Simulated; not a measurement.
# V_Al (−1) in a 64-atom cell of AlH3 (R-3c), part 2 of 2

Wanted: the geometry of V_Al at charge −1 in AlH3 (R-3c), and the states that it brings. We take a cell of 64 host atoms with 1 Al taken out.

Plane-wave PAW DFT, PBEsol; relaxation and single points of a defect supercell at fixed charge in a uniform background.

So far. Step 2 (Relaxation, PBEsol): Among the atoms that came to bonding distance: H43–H38 0.87 Å (from 2.42); H23–H56 0.79 Å (from 2.42).

## 3. Single point

Level of this step: plane-wave PAW DFT, PBEsol; single point of a charged defect supercell on the structure relaxed with PBEsol.

Defect states can disperse in a cell of this size, so the energy is taken again at a 2×2×2 shifted mesh, on the relaxed structure. This run also reports how far each state near the gap is spread, and the spin density at the nuclei.

The sampling is now a 2×2×2 shifted mesh.

Input file qm1_M2.point/input.yaml:

```yaml
crystal:
  checkpoint: "../qm1_M2.relax.run"
  host: checkpoint
total_charge: -1
basis:
  ecutwfc: 420
  xc_grid: 2
hamiltonian:
  xc: pbesol
kpoints:
  mp_grid: { grid: [2, 2, 2], shift: [0.5, 0.5, 0.5] }
magnetization:
  spin_polarized: true
  initial_magnetization: 2
  spin_locking: { lock_magnetization: hard }
scf:
  occupations: { method: fermi_dirac, width: 0.01 }
  max_iter: 100
output:
  forces: true
  eigenvalues: true
  charged_corrections:
    epsilon: [4.97, 4.97, 5.17]
    static_epsilon: [11.61, 11.61, 14.44]
    defect_position: [0.5, 0.5, 0.5]
  eigenstates: { localisation: true }
  populations: true
  efg: {}
  band_densities: [{ bands: [v1, v1] }, { bands: [c1, c1] }]
  write_density: true
  write_potential: true
  volumetric_format: npy
checkpoint:
  read: "../qm1_M2.relax.run"
  write: "../qm1_M2.point.run"
  compress: false
  write_wavefunctions: false
  write_every: 100000
```

The run is started by

```sh
dft run input.yaml --threads 2 --pin off --max-ram 3768MiB --backend cpu --events-out ev --progress --plain --runs-dir out
```

Numbers of over 12 decimals in the logs are rounded to 6 here.

Output:

```text
[...]
crystal.checkpoint: the structure is that of <dir>, a `relax` run, at its step 30: its result, under pbesol at a charge of -1 e; 63 atoms read, 0 with a starting moment; crystal.structure_sha256 for this input is
[...]
Crystal: 63 atoms, lattice volume = 513.518 Å³
Basis set: ecut = 420 eV, 10017 PW (Γ), exchange–correlation on 128×128×128 points (8 copies of the dense FFT grid, shifted against one another)
Bands: 111, of which v1, the nominal top of the filled ones, is band 47 counted from 1 (46 counted from 0)
Symmetry: 1 space group operations
[...]
k-points: 4 of 8 (time reversal used)
[...]
Starting moments: Σ|m| = 2 μB on 63 of 63 sites; this step starts from the density that it was given
[...]
SCF iter   8: F=-8611.253133 eV  HF=-8611.253133 eV  |F-HF|=1.71e-10  |Δ(HF+E_count)|=   1.28e-8  Δρ=1.51e-7 (↑1.51e-7 ↓1.44e-7)  dr2=8.23e-10  dr2_m=2.32e-11  M=2.000 μB ∫|m|=2.021 μB  ethr=1.40e-11  ⟨swp⟩=6.5  Hψ=2810  notcnv=0
SCF 1 converged in 8 iterations: F = -8611.253133 eV  dr2 = 8.23e-10
[...]
SCF converged after 8 iterations
Stability checked in part: among states of this total moment the steps that led to this state did not find it unstable. No probe was made; neither looks for a lower state of another moment (fixed_total_moment; see scf.lower_state_search)
Magnetization: 2.0000 μB (48.0000 up, 46.0000 down)
Absolute magnetization: 2.0212 μB (∫|ρ↑−ρ↓|, with the PAW one-centre terms)
[...]
Per-site moments (μB) at R_I (Å): [(0.013345, 0.710775), (0.011634, 0.698362), (0.00478079, 0.712542), [... 60 left out ...]
Free energy (F): -8611.253133 eV
[...]
Internal energy: -8611.252379 eV  (E = F + TS)
E sigma→0 (E₀):  -8611.252756 eV
Entropy (-TS):   -0.000754 eV (-0.012 meV/atom)
Fermi energy:    4.295823 (↑ 4.622984, ↓ 2.871971) eV
[...]
--- Forces (eV/Å), atoms counted from 1 ---
  atom   1  Al     0.00401108    -0.04426963    -0.07644502
  atom   2  Al    -0.01345597     0.00059176     0.02771553
  [... 10 atoms left out ...]
  atom  13  H     -0.02383275     0.03863464     0.04143849
  [... 7 atoms left out ...]
  atom  21  H     -0.08998457     0.01791677    -0.00965945
  [... 1 atom left out ...]
  atom  23  H      0.05330223    -0.04728895     0.00568944
  [... 4 atoms left out ...]
  atom  28  H      0.05478778     0.08519409    -0.10910556
  [... 9 atoms left out ...]
  atom  38  H     -0.07075182     0.02900069    -0.06164709
  [... 2 atoms left out ...]
  atom  41  Al    -0.08023826     0.05730398    -0.10629708
  [... 1 atom left out ...]
  atom  43  H     -0.07261561    -0.04336484     0.02885815
  [... 4 atoms left out ...]
  atom  48  H      0.06425490    -0.03286808     0.01262229
  [... 3 atoms left out ...]
  atom  52  H     -0.03758085     0.02744018    -0.01903075
  [... 3 atoms left out ...]
  atom  56  H      0.03501182    -0.07385622    -0.09090604
  [... 7 atoms left out ...]
  max |Σ_I F_I| component: 6.91e-6 eV/Å
--- PAW observables at the nuclei: V_zz in 10²¹ V/m², potentials from the cell's mean, atoms counted from 1 ---
  [... 24 lines on atoms farther from the defect left out ...]
  atom  13  H  V_zz =    +0.970795   η = 0.0227   by run symmetry: allowed
            electrostatic potential = -39.723438 V   contact ρ = 2.811884 e/Å³   contact ρ_s (e/Å³): all electrons +0.014174, valence +0.014246
  [... 14 lines on atoms farther from the defect left out ...]
  atom  21  H  V_zz =    +0.850374   η = 0.3552   by run symmetry: allowed
[...]
atom  23  H  V_zz =    +2.460430   η = 0.1302   by run symmetry: allowed
[...]
atom  28  H  V_zz =    +0.897172   η = 0.0230   by run symmetry: allowed
[...]
atom  38  H  V_zz =    +1.624695   η = 0.0948   by run symmetry: allowed
[...]
atom  41  Al V_zz =    +1.114395   η = 0.1511   by run symmetry: allowed
[...]
atom  43  H  V_zz =    +1.780123   η = 0.0571   by run symmetry: allowed
[...]
atom  48  H  V_zz =    +1.178781   η = 0.2270   by run symmetry: allowed
[...]
atom  52  H  V_zz =    +1.053887   η = 0.2647   by run symmetry: allowed
[...]
atom  56  H  V_zz =    +2.445932   η = 0.1192   by run symmetry: allowed
[...]
F Makov-Payne    = n/a  (the rows are of the electrons' constant alone; dft place-levels tells what screens the charge)
[...]
--- Band table (eV; the first three rows and the last of 8) ---
[...]
[... further k-points left out ...]
--- Löwdin populations: 63 sites ---
  site symbol       q [e]    m [muB]
     0     Al      2.4035     0.0746
     1     Al      2.4015     0.0673
  [... 10 atoms left out ...]
    12      H      1.2195     0.0059
  [... 7 atoms left out ...]
    20      H      1.1974    -0.0007
  [... 1 atom left out ...]
    22      H      0.9433     0.0092
  [... 4 atoms left out ...]
    27      H      1.2122     0.0074
  [... 9 atoms left out ...]
    37      H      1.0074     0.1305
  [... 2 atoms left out ...]
    40     Al      2.4637     0.2959
  [... 1 atom left out ...]
    42      H      1.0427     0.0795
  [... 4 atoms left out ...]
    47      H      1.1849     0.0036
  [... 3 atoms left out ...]
    51      H      1.2018    -0.0005
  [... 3 atoms left out ...]
    55      H      0.9297     0.0034
  [... 7 atoms left out ...]
  spilling = 0.009633 (of n_electrons = 94.000000)
--- Band densities, each state counted as filled ---
  window                                       electrons  max residual (eV)  cut levels
  bands: [v1, v1]                    1.000000 + 1.000000             3.4e-4           0
  bands: [c1, c1]                    1.000000 + 1.000000             3.5e-4           0
```

It took 69 s on 2 threads of Arm Neoverse V1, shared host; peak memory 1.2 GiB.

Under PBEsol at a 2×2×2 shifted mesh the largest force component on this structure is 0.20 eV/Å, so it isn't at rest in these settings.

States next to the filling edge at the first k-point, on the run's own zero (eigenstates.tsv). The participation number counts the atoms that a state is spread over, of 63; bands count from 0.

```tsv
spin	band	energy (eV)	occupation	participation	largest share on	share
down	40	0.623	1.00	36.7	H30	0.06
down	41	0.850	1.00	31.1	H61	0.06
down	42	0.881	1.00	25.0	H60	0.08
down	43	0.911	1.00	28.3	H51	0.07
down	44	1.142	1.00	11.5	H28	0.21
down	45	1.528	1.00	8.7	H13	0.26
down	46	4.002	0.00	28.4	H38	0.09
down	47	4.486	0.00	43.4	H38	0.05
down	48	4.818	0.00	53.4	Al41	0.03
down	49	4.948	0.00	53.9	Al26	0.04
down	50	5.058	0.00	54.4	Al50	0.04
up	42	0.838	1.00	26.4	H60	0.09
up	43	0.873	1.00	26.6	H51	0.07
up	44	1.095	1.00	11.5	H28	0.21
up	45	1.487	1.00	8.9	H13	0.25
up	46	3.352	1.00	15.5	H38	0.16
up	47	4.229	1.00	46.9	Al2	0.04
up	48	4.656	0.04	52.1	Al17	0.04
up	49	4.838	0.00	56.0	Al26	0.03
up	50	4.922	0.00	53.8	Al50	0.04
up	51	5.338	0.00	49.8	Al17	0.05
up	52	5.622	0.00	50.7	Al17	0.04
```

Under PBEsol at the first k-point of a 2×2×2 shifted mesh, the highest filled state is spin up, spread over 47 of 63 atoms, and the lowest empty one, 0.23 eV below it, is spin down, spread over 28 of 63 atoms.

Löwdin populations of the atoms near the centre, and their excess over far atoms of the same element, which can also hold differences between inequivalent host sites (the log counts sites from 0):

```tsv
atom	distance from the centre (Å)	electrons	excess
H38	1.47	1.007	-0.194
H43	1.59	1.043	-0.159
H56	1.67	0.930	-0.272
H28	1.79	1.212	0.011
H13	1.79	1.220	0.018
H23	1.82	0.943	-0.258
H48	3.02	1.185	-0.016
H21	3.02	1.197	-0.004
```

The atoms' spheres hold 0.48 of the 2 μB, none over 0.04 μB.

Isotropic hyperfine couplings from the contact spin densities (Fermi contact term with core polarisation, no dipolar part), the largest:

```tsv
atom	isotope	distance from the centre (Å)	contact spin density (e/Å³)	A (MHz)
Al33	27Al	3.22	3.77	325.3
Al41	27Al	3.08	3.52	304.4
Al17	27Al	3.49	2.00	173.2
Al10	27Al	4.30	1.88	162.1
Al1	27Al	5.34	1.85	159.6
Al34	27Al	4.30	1.84	159.0
Al2	27Al	6.18	1.82	157.3
Al50	27Al	4.61	1.78	153.4
Al18	27Al	4.34	1.70	146.6
Al49	27Al	3.40	1.66	143.5
```

Spin density in the bc plane at fractional x = 0.500, through the centre, with atoms of H and Al within 0.45 Å of it.

Ten even steps from '_' (-0.06 × 1e-2 e/Å³) to '@' (2.11 × 1e-2 e/Å³), each cell a mean:
```
::--**##++::....__..::--::::::--::..__________..::::
::--++%%##++::..____..--====------....__________..::
..--==****++::________::==++++==--..........________
__..::----::..__________..--====::..______....______
____........______________..::::::..________________
________....______......______......________________
__________..........::::..__________________________
__________..........::::....________________________
__________....::..............______________......__
____________......______......____________..........
........________..__________________________........
..::==--..______........______________________......
..--**##--____..::----::....__________________......
--==%%@@##--____::--====--::..__________________..::
--++##%%%%++..__..--++++==--::..........__________..
..::--==++==::____::==++++==--::....::::..__________
____..::::::..____..::======--::......::..__________
__________....______..::------::............________
________________............::....______..::....____
________________..::::....____....______..::----::..
..______________..--====--..____________..--++++==::
::..____________..--==++++==::____________--**##**==
::--::....________..----------::__________..==**++--
::--==--::....____..::::..::::--..__________::==--::
```
Columns run along b (9.3 Å), rows up along c (9.3 Å). Atoms in or near the plane, at fractional coordinates: H at (0.30, 0.13), H at (0.29, 0.63), H at (0.79, 0.13), H at (0.72, 0.33), H at (0.79, 0.62), Al at (0.01, 0.00), H at (0.20, 0.37), Al at (0.00, 0.51), H at (0.21, 0.87), Al at (0.50, 0.00), H at (0.70, 0.42), H at (0.70, 0.88).

Electrostatic potential energy in the bc plane at fractional x = 0.500, through the centre, with atoms of H and Al within 0.45 Å of it. With pseudopotentials it is smooth inside the atoms' cores, unlike the true potential.

Ten even steps from '0' (-15 eV) to '9' (8 eV), each cell a mean:
```
43047899986124205789998611
00035379998510004436899861
31245017999864225511799986
76677636899987767875789998
98888988999999888898899999
99999999999999999999999999
99999999999999999999999999
99999989999999999988888788
78999954899999999985476545
36899973699999999997245101
12689998899999999998765102
41278999999999998788987314
42057899999999998326898611
00045479999999998401799862
43356138999999998611789987
87778657999999999710489998
98889988999999999851389999
99999999999999999987788999
99999999999999999998888899
99999888888889999987788888
78999864675567899985267656
36899973452013689997355311
02689998751020268999876101
41268999872144127899987304
```
Columns run along b (9.3 Å; values clipped at the 3rd and 97th percentile), rows up along c (9.3 Å). Atoms in or near the plane, at fractional coordinates: H at (0.30, 0.13), H at (0.29, 0.63), H at (0.79, 0.13), H at (0.72, 0.33), H at (0.79, 0.62), Al at (0.01, 0.00), H at (0.20, 0.37), Al at (0.00, 0.51), H at (0.21, 0.87), Al at (0.50, 0.00), H at (0.70, 0.42), H at (0.70, 0.88).

Valence density in the bc plane at fractional x = 0.500, through the centre, with atoms of H and Al within 0.45 Å of it. It is the smooth field of the valence electrons, not physical close to the nuclei.

Values in e/Å³, 13 rows by 16 columns, each cell a mean:
```
0.1 0.2 0.4 0.3 0.1 0.1 0.1 0.1 0.1 0.2 0.4 0.4 0.1 0.1 0.1 0.2
0.2 0.2 0.3 0.7 0.4 0.1 0.1 0.2 0.2 0.2 0.3 0.6 0.4 0.1 0.1 0.2
0.1 0.1 0.1 0.2 0.2 0.1 0.1 0.1 0.1 0.1 0.1 0.1 0.2 0.1 0.1 0.1
0.1 0.1 0.1 0.1 0.1 0.1 0.1 0.1 0.1 0.1 0.1 0.1 0.1 0.1 0.1 0.1
0.1 0.1 0.1 0.3 0.4 0.1 0.0 0.1 0.1 0.1 0.1 0.2 0.5 0.2 0.2 0.2
0.1 0.1 0.1 0.1 0.3 0.2 0.1 0.0 0.0 0.1 0.1 0.1 0.4 0.4 0.2 0.1
0.1 0.2 0.2 0.1 0.1 0.1 0.1 0.0 0.0 0.1 0.2 0.3 0.1 0.2 0.2 0.1
0.2 0.2 0.4 0.6 0.2 0.1 0.0 0.0 0.0 0.0 0.4 1.1 0.4 0.1 0.1 0.2
0.2 0.1 0.2 0.3 0.3 0.1 0.0 0.0 0.0 0.0 0.1 0.8 0.7 0.1 0.1 0.1
0.1 0.1 0.1 0.1 0.1 0.1 0.1 0.1 0.0 0.0 0.0 0.1 0.2 0.1 0.1 0.1
0.1 0.1 0.1 0.2 0.2 0.1 0.1 0.1 0.1 0.1 0.1 0.2 0.3 0.1 0.1 0.1
0.2 0.1 0.1 0.2 0.5 0.4 0.2 0.2 0.2 0.1 0.1 0.2 0.5 0.4 0.2 0.2
0.1 0.2 0.1 0.1 0.2 0.3 0.2 0.1 0.1 0.2 0.1 0.1 0.2 0.2 0.2 0.1
```
Columns run along b (9.3 Å), rows up along c (9.3 Å). Atoms in or near the plane, at fractional coordinates: H at (0.30, 0.13), H at (0.29, 0.63), H at (0.79, 0.13), H at (0.72, 0.33), H at (0.79, 0.62), Al at (0.01, 0.00), H at (0.20, 0.37), Al at (0.00, 0.51), H at (0.21, 0.87), Al at (0.50, 0.00), H at (0.70, 0.42), H at (0.70, 0.88).

From the caveats of place-levels on the PBEsol run of this state at a 2×2×2 shifted mesh, each cut to its opening words:

- charge −1 (2 μB): how wide its charge is, is not read beside other atoms or cores, and a band state would take no correction
- charge −1 (2 μB): its alignment with the host at atomic sites is doubtful: the mean over the far sites moves by +0.0618 eV from their farther parts to their nearer, more than [...]
- charge −1 (2 μB): the host's ions (past the first shell or, of a walk that freed a part, those that it held) aren't shown at rest: they stand up to 0.309 Å off their sites, 0.73 [...]
- charge −1 (2 μB): its displacements don't fall off away from the defect: farther atoms stand 0.065 Å off the host's places
- charge −1 (2 μB): its moments are held at its close (magnetization.spin_locking), by a field of 0.311 eV a Bohr magneton, and its energy and levels are of the state that this [...]

## 4. Results

```yaml
charge: −1
total_moment: 2.00 μB, locked in the input
energy_over_the_lowest_state_of_this_charge_uncorrected: 1.96 eV
energy_gained_in_the_first_finished_relaxation_of_this_state_as_set_up: 3.02 eV, from the randomly displaced start
largest_displacement_from_the_ideal_sites: 2.20 Å
atoms_nearest_to_the_centre: H 1.47, H 1.59, H 1.67, H 1.79, H 1.79, H 1.82 Å
highest_filled_state_at_the_first_k_point: spin up, spread over 47 of 63 atoms
lowest_empty_state_at_the_first_k_point: 0.23 eV below it, spin down, spread over 28 of 63 atoms
```

At charge −1 the cell relaxes by 3.02 eV from its start (a figure that depends in part on that start) in its first finished relaxation; after the last one (PBEsol) atoms stand up to 2.20 Å from the ideal sites; at the first k-point the highest filled state is spread over 47 of 63 atoms and the lowest empty one lies 0.23 eV below it. place-levels (PBEsol) holds charge −1 at 0 μB (lowest) and 2 μB (1.76 eV over the lowest), and puts (0/−1) at 2.16 eV (with band filling) (no change of the lowest state) and (−1/−2) at 2.33 eV (with band filling) above the valence top, with a gap of 2.33 eV. Another run of this charge, with another spin or start, lies 1.96 eV lower under PBEsol at a 2×2×2 shifted mesh, so this is not the ground state. The energy fell by 3.016 eV from the randomly displaced start; against the sites as typed, H23 ends farthest off, by 2.20 Å, once the mean shift is taken out. Under PBEsol the spin or a carrier reads as spread out; as far as it is, those hyperfine couplings shrink as the cell grows and aren't those of a centre alone. Limits: the images are only 8.7 Å apart; PBEsol makes the gap too small and tends to spread out bound carriers; force components of up to 0.20 eV/Å remain in a run at the final settings.

[Logs are printed without paths, hosts, clocks, repeated set-up lines and the standing remarks that a program may print on its own settings, such as how far it seeks lower states.]

[Hosts, paths, dates, database ids (printed as entryN), source tags and the programs' standing remarks are cut or masked in the printed files.]

[A defect's name tells the site on which it was built; relaxed atoms can leave that site.]

[For some hosts the program warned that the k-mesh of the response run may be too coarse for force constants and the static dielectric constant; such warnings are not shown here.]
